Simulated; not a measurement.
# NbAgO3 (Pm-3m): following an unstable mode, part 3 of 3

Which phase does NbAgO3 (Pm-3m) fall into along its unstable mode, and how much energy does it gain?

DFT PBEsol, scalar-relativistic, plane waves, PAW; PAW set soft_1.

So far. Step 5 (Energy along the mode, all amplitudes (two of the runs …): The lowest of the steps tried is at 0.08 Å, 2.34 meV/atom below the parent; the bottom of the well need not coincide with a step. Step 7 (The new phase in its own primitive cell): The largest force component left is 0.37 meV/Å and the pressure is 0.002 GPa, within the tolerances set. The cell now holds 12.42 Å³/atom. The relaxed cell has a = 3.924, c = 4.031 Å (conventional setting).

### Step 8. Modes of the new phase

A relaxed structure may still be a saddle point, so its zone-centre modes are computed. The response to a homogeneous field gives the Born charges and the dielectric tensor, and its change with displacement the Raman tensors.

File input.yaml:

```yaml
crystal:
  lattice:
    - [3.9242126401, 0.0, 0.0]
    - [0.0, 3.9242126401, 0.0]
    - [0.0, 0.0, 4.0312257572]
  atoms:
    - { symbol: Nb, position: [0.0, 0.0, 0.9818988597] }
    - { symbol: Ag, position: [0.5, 0.5, 0.4773209139] }
    - { symbol: O, position: [0.5, 0.0, 0.0331600904] }
    - { symbol: O, position: [0.0, 0.0, 0.52227595] }
    - { symbol: O, position: [0.0, 0.5, 0.0331600904] }
kpoints:
  mp_grid: { grid: [8, 8, 8] }
hamiltonian:
  xc: pbesol
  pseudopotentials: { kind: paw, paw: { folder: soft_1 }, xc_functional: pbe }
scf:
  occupations: { method: fixed }
output:
  eigenvalues: true
phonons:
  method: dfpt
  dielectric: true
  rigid_motions: translations
  raman: true
```

Launch:

```
> dft run input.yaml --threads 4 --pin off --max-ram 10240MiB --backend cpu --events-out ev --progress --plain --runs-dir out
```

Numbers of over 12 decimals in the logs are rounded to 6 here.

What it wrote:

```text
[...]
Crystal: 5 atoms, lattice volume = 62.079 Å³
Basis set: ecut = 420 eV, 1221 PW (Γ), exchange–correlation on 54×54×54 points (8 copies of the dense FFT grid, shifted against one another)
Bands: 30, of which v1, the nominal top of the filled ones, is band 25 counted from 1 (24 counted from 0)
Symmetry: 8 space group operations
k-points: 260 of 512 (irreducible under 1 space group operation, time reversal used)
[...]
SCF iter   1: F=—  HF=-13702.980237 eV  |F-HF|=—  |Δ(HF+E_count)|=         —  Δρ=8.14e-2  dr2=4.49e0  ethr=3.10e-3  ⟨swp⟩=4.0  Hψ=24949  notcnv=0  defer=426
[...]
SCF iter  12: F=-13701.869887 eV  HF=-13701.869887 eV  |F-HF|=3.64e-12  |Δ(HF+E_count)|=  1.09e-11  Δρ=1.23e-7  dr2=7.63e-12  ethr=1.00e-12  ⟨swp⟩=11.8  Hψ=41762  notcnv=0
SCF 1 converged in 12 iterations: F = -13701.869887 eV  dr2 = 7.63e-12
[...]
DFPT response loops at Γ: preconditioner auto → Resta (q_TF=auto, 2.632 Å⁻¹)  ε∞=6.5 (no band partly filled); β = 1.00, the filter's whole step (`scf.mixing.beta` (0.50) is not read by the response loops at its default; to damp them type it under 1.00, their step now; it binds the ground state too); Broyden in place of MSR1
── the response to a field inside a basis, on 10×10×10 k-points: an SCF that follows is theirs, and a resumed run solves both again ──
Bands: 26, of which v1, the nominal top of the filled ones, is band 25 counted from 1 (24 counted from 0)
k-points: 75
[...]
Eigensolver: Dense (75 Hₖ)
SCF iter   1: F=—  HF=-13701.850250 eV  |F-HF|=—  |Δ(HF+E_count)|=         —  Δρ=3.91e-4  dr2=1.65e-5  ethr=1.00e-1
[...]
SCF iter   8: F=-13701.850259 eV  HF=-13701.850259 eV  |F-HF|=9.09e-12  |Δ(HF+E_count)|=  6.91e-11  Δρ=1.76e-7  dr2=3.25e-11  ethr=1.00e-12
SCF 1 converged in 8 iterations: F = -13701.850259 eV  dr2 = 3.25e-11
[...]
SCF converged after 12 iterations
Free energy (F): -13701.869887 eV
[...]
Internal energy: -13701.869887 eV  (E = F + TS)
E sigma→0 (E₀):  -13701.869887 eV
Fermi energy:    10.656072 eV
[...]
--- Band table (eV; the first three rows and the last of 260) ---
  k-point 0: bands = [... 21 lower, 9.1834, 9.3531, 9.5355, 9.5355, 12.2262, 12.2538, 13.0190, 13.0190, ... 1 higher]
  k-point 1: bands = [... 21 lower, 9.2048, 9.5931, 9.7211, 9.7211, 12.2307, 12.5942, 13.2852, 13.2852, ... 1 higher]
  k-point 2: bands = [... 21 lower, 9.2460, 9.9583, 10.0577, 10.0577, 12.1740, 13.4833, 13.9183, 13.9183, ... 1 higher]
  k-point 259: bands = [... 21 lower, 9.3013, 10.2182, 10.2182, 10.3827, 13.7494, 15.6884, 15.6884, 16.1312, ... 1 higher]
--- Phonons (Γ-DFPT): 9 representative perturbations + reference, on 260 of 512 k-points (Σ response iterations 29) ---
  k mesh reduced under 1 symmetry operation, with k and −k counted as one. Each operation leaves every solved perturbation unchanged. A smaller set is not considered because the run solves the response to a homogeneous field
  ASR residual: 1.908e-4 → 0.000e0 eV/Å²; symmetrization residual: 1.231e-5 eV/Å²
  ASR residual per site (eV/Å²): 1.07e-4 4.08e-5 1.91e-4 7.91e-5 1.91e-4
[...]
ε∞ (high-frequency dielectric tensor):
        7.402309     0.000000     0.000000
        0.000000     7.402309     0.000000
        0.000000     0.000000     6.310132
  softest optical mode at Γ: -96.64 cm⁻¹; the repairs (sum rule, projections) moved no ω² at Γ by more than (2.53 cm⁻¹)²
  Born effective charges Z* (e; rows j = field, columns β = displacement):
    site 0:
         9.20972    0.00000    0.00000
         0.00000    9.20972    0.00000
         0.00000    0.00000    7.17115
    site 1:
         1.55204    0.00000    0.00000
         0.00000    1.55204    0.00000
         0.00000    0.00000    1.56025
    site 2:
        -7.22785   -0.00000   -0.00000
         0.00000   -1.87924   -0.00000
        -0.00000   -0.00000   -1.57779
    site 3:
        -1.65468   -0.00000   -0.00000
         0.00000   -1.65468   -0.00000
        -0.00000   -0.00000   -5.57582
    site 4:
        -1.87924   -0.00000   -0.00000
        -0.00000   -7.22785   -0.00000
        -0.00000    0.00000   -1.57779
  Z* charge neutrality: 6.323e-3 e pre-enforcement
  solved inside a basis spanned on kpoints, on 10×10×10 k-points transformed towards the longest dipole: ε∞ is read to err by 2.6e-2, Z* by 5.1e-2 e (field_mesh: kpoints solves on kpoints); Z* is corrected for what the basis lacks
  Raman tensors (in the event stream and the table raman_tensors.tsv): an entry may err by 2.3e-1 Å², one of the second-order susceptibility by 2.0e-1 pm/V (basis, points and sum rule); their sum over the sites missed zero by 1.218e-4 Å² ahead of its enforcement
  optical modes at Γ without the LO–TO term, one row a degenerate level:
      ω (cm⁻¹)  modes    IR ((D/Å)²/amu)  static Raman (Å⁴/amu)  depolarisation
        -96.64      2           122.7962               171.3133           0.750
         63.86      2             0.4026                 1.4749           0.750
         72.58      1             1.1217                 0.0805           0.554
        156.63      2             8.3888               188.5440           0.750
        163.75      1             0.0000                43.4109           0.750
        257.32      1            24.0669               338.6975           0.059
        512.87      2            80.3157               253.2414           0.750
        618.07      1            40.1137              2304.1809           0.026
  optical modes at Γ + LO–TO along q̂ = [1.0000, 0.0000, 0.0000]:
      ω (cm⁻¹)  modes    IR ((D/Å)²/amu)  static Raman (Å⁴/amu)  depolarisation
        -96.64      1            61.3981                85.6567           0.750
         63.46      1             0.0006                 0.1815           0.750
         63.86      1             0.2013                 0.7374           0.750
         72.58      1             1.1217                 0.0805           0.554
        147.99      1             0.0692                50.6272           0.750
        156.63      1             4.1944                94.2720           0.750
        163.75      1             0.0000                43.4109           0.750
        257.32      1            24.0669               338.6975           0.059
        352.14      1             7.7776                 1.0575           0.750
        512.87      1            40.1579               126.6207           0.750
        618.07      1            40.1137              2304.1809           0.026
        790.03      1            98.1043                 2.1925           0.750
  optical modes at Γ + LO–TO along q̂ = [0.0000, 1.0000, 0.0000]:
      ω (cm⁻¹)  modes    IR ((D/Å)²/amu)  static Raman (Å⁴/amu)  depolarisation
        -96.64      1            61.3981                85.6567           0.750
         63.46      1             0.0006                 0.1815           0.750
         63.86      1             0.2013                 0.7374           0.750
         72.58      1             1.1217                 0.0805           0.554
        147.99      1             0.0692                50.6272           0.750
        156.63      1             4.1944                94.2720           0.750
        163.75      1             0.0000                43.4109           0.750
        257.32      1            24.0669               338.6975           0.059
        352.14      1             7.7776                 1.0575           0.750
        512.87      1            40.1579               126.6207           0.750
        618.07      1            40.1137              2304.1809           0.026
        790.03      1            98.1043                 2.1925           0.750
  optical modes at Γ + LO–TO along q̂ = [0.0000, 0.0000, 1.0000]:
      ω (cm⁻¹)  modes    IR ((D/Å)²/amu)  static Raman (Å⁴/amu)  depolarisation
        -96.64      2           122.7962               171.3133           0.750
         63.86      2             0.4026                 1.4749           0.750
         82.94      1             0.0768                16.5013           0.047
        156.63      2             8.3888               188.5440           0.750
        163.75      1             0.0000                43.4109           0.750
        370.41      1             6.1226                42.1347           0.082
        512.87      2            80.3157               253.2414           0.750
        815.45      1            59.1028              1250.9886           0.085
```

Wall time 7.5 min (4 threads of Arm Neoverse V2, shared host); peak memory 2 GiB; 29 min of CPU time.

Numbers from this step:

- sum-rule residual before enforcement: 1.91e-4 eV/Å²
- miss of the charge sum rule: 0.006323 e
- estimated error of the dielectric tensor: 0.02552
- estimated error of the Born charges: 0.05148 e
- point group: 4mm
- highest optical mode at the zone centre (no LO-TO term): 618.1 cm⁻¹
- lowest optical zone-centre mode: -96.64 cm⁻¹
- mean high-frequency dielectric constant: 7.038
- largest Born charge (third of the trace): 8.530 e
- top of the zone-centre spectrum with the field: 815.5 cm⁻¹

Without the LO-TO term. Patterns of degenerate modes are one choice out of their space. The modes at Γ (shares of kinetic energy by element, %) (negative means imaginary):

| mode | frequency (cm⁻¹) | symmetry | Nb % | Ag % | O % |
| --- | --- | --- | --- | --- | --- |
| 1 | -96.6 | E | 25 | 0 | 74 |
| 2 | -96.6 | E | 25 | 0 | 74 |
| 3 | 0.0 | acoustic | 37 | 43 | 19 |
| 4 | 0.0 | acoustic | 37 | 43 | 19 |
| 5 | 0.0 | acoustic | 37 | 43 | 19 |
| 6 | 63.9 | E | 32 | 56 | 11 |
| 7 | 63.9 | E | 32 | 56 | 11 |
| 8 | 72.6 | A1 | 28 | 57 | 15 |
| 9 | 156.6 | E | 4 | 0 | 95 |
| 10 | 156.6 | E | 4 | 0 | 95 |
| 11 | 163.8 | B1 | 0 | 0 | 100 |
| 12 | 257.3 | A1 | 29 | 0 | 71 |
| 13 | 512.9 | E | 1 | 0 | 99 |
| 14 | 512.9 | E | 1 | 0 | 99 |
| 15 | 618.1 | A1 | 6 | 0 | 94 |

Displacements in mode 1 (-96.6 cm⁻¹), the largest set to 1:
```
Nb1 -0.29  0.11  0.00
Ag2 -0.04  0.01  0.00
O3   0.53 -0.39  0.00
O4   0.39 -0.15  0.00
O5   1.00 -0.21  0.00
```

Displacements in mode 12 (257.3 cm⁻¹), the largest set to 1:
```
Nb1  0.00  0.00 -0.38
Ag2  0.00  0.00  0.00
O3   0.00  0.00  1.00
O4   0.00  0.00  0.19
O5   0.00  0.00  1.00
```

Optical modes at the zone centre, without and with the macroscopic field of the longitudinal modes; each column is sorted by frequency, so a row need not hold one and the same mode. Modes with and without the field, by row:

| rank among optical modes | no field (cm⁻¹) | q along (1, 0, 0) (cm⁻¹) | q along (0, 0, 1) (cm⁻¹) |
| --- | --- | --- | --- |
| 1 | -96.6 | -96.6 | -96.6 |
| 2 | -96.6 | 63.5 | -96.6 |
| 3 | 63.9 | 63.9 | 63.9 |
| 4 | 63.9 | 72.6 | 63.9 |
| 5 | 72.6 | 148 | 82.9 |
| 6 | 156.6 | 156.6 | 156.6 |
| 7 | 156.6 | 163.8 | 156.6 |
| 8 | 163.8 | 257.3 | 163.8 |
| 9 | 257.3 | 352.1 | 370.4 |
| 10 | 512.9 | 512.9 | 512.9 |
| 11 | 512.9 | 618.1 | 512.9 |
| 12 | 618.1 | 790 | 815.5 |

Born charge (rows field, columns displacement) (e), principal values of the symmetric part by kind of site:

| atom | atoms with these values | low | middle | high | mean |
| --- | --- | --- | --- | --- | --- |
| Nb1 | 1 | 7.17 | 9.21 | 9.21 | 8.53 |
| Ag2 | 1 | 1.55 | 1.55 | 1.56 | 1.55 |
| O3 | 2 | -7.23 | -1.88 | -1.58 | -3.56 |
| O4 | 1 | -5.58 | -1.65 | -1.65 | -2.96 |

In full for Nb1:

```
9.21 0.00 0.00
0.00 9.21 0.00
0.00 0.00 7.17
```

High-frequency dielectric tensor:

```
7.40 0.00 0.00
0.00 7.40 0.00
0.00 0.00 6.31
```

Transverse modes; imaginary modes are left out. Infrared lines, with heights relative to the strongest:

| position (cm⁻¹) | label | relative intensity |
| --- | --- | --- |
| 64 | E | 0.5 |
| 73 | A1 | 1.4 |
| 157 | E | 10 |
| 164 | B1 | 0.0 |
| 257 | A1 | 30 |
| 513 | E | 100 |
| 618 | A1 | 50 |

Activity x (w_L - w)^4 (n + 1)/w, 532 nm, 300 K; imaginary modes are left out; the tensors are static ones, while 532 nm light lies above the computed direct gap, where resonance would change the heights; modes without the macroscopic field alone. Lines of the Raman spectrum (strongest = 100):

| position (cm⁻¹) | label | relative intensity |
| --- | --- | --- |
| 64 | E | 2.5 |
| 73 | A1 | 0.1 |
| 157 | E | 64 |
| 164 | B1 | 14 |
| 257 | A1 | 51 |
| 513 | E | 14 |
| 618 | A1 | 100 |

Before it was imposed, the acoustic sum rule was missed by 1.9e-4 eV/Å² and the charge sum rule by 0.0063 e. Small misses are needed for a sound result but don't prove that mesh and cutoff are converged. The lowest optical mode is imaginary, 96.6i cm⁻¹, so the energy falls along it.

### Step 9. Summary of results

| Quantity | Value |
| --- | --- |
| unstable mode of the parent | q = (0, 0, 0), 179i cm⁻¹ |
| depth at the lowest point sampled | 2.34 meV/atom |
| largest atomic shift at that point | 0.08 Å |
| space group reached (within 0.01 Å) | P4mm |
| energy gained over the parent (first relaxation, on the mesh of the frozen mode) | 5.65 meV/atom |
| volume per atom, phase reached | 12.4 Å³ |
| gap on the k-mesh, phase reached | 1.44 eV |
| lowest optical zone-centre mode, phase reached | -96.6 cm⁻¹ |
| highest optical mode at the zone centre (no LO-TO term), phase reached | 618 cm⁻¹ |

In words: Along this mode the structure falls into P4mm, 5.65 meV/atom below the parent. At the parent's cell the well is 2.339 meV/atom deep on the steps tried, with its lowest point at a shift of 0.08 Å. Relaxing atoms and cell changes the gain by +3.31 meV/atom against the lowest step (energies at zero smearing). The new phase still has an imaginary mode at the zone centre of its cell, so it is a saddle point on the way to a lower structure. Of the 4 patterns followed to their end from this parent, this one ends 23.3 meV/atom above the lowest, P4/mbm. Another end point lies within 1 meV/atom; how such a difference moves with mesh and cutoff was not tested. Each path keeps the symmetry of its pattern, so a lower phase may lie along a pattern not tried. The PAW files were made for PBE and serve the other functionals too.

[Logs are printed without paths, hosts, clocks, repeated set-up lines and the standing remarks that a program may print on its own settings, such as how far it seeks lower states.]

[Hosts, paths, dates, database ids (printed as entryN), source tags and the programs' standing remarks are cut or masked in the printed files.]
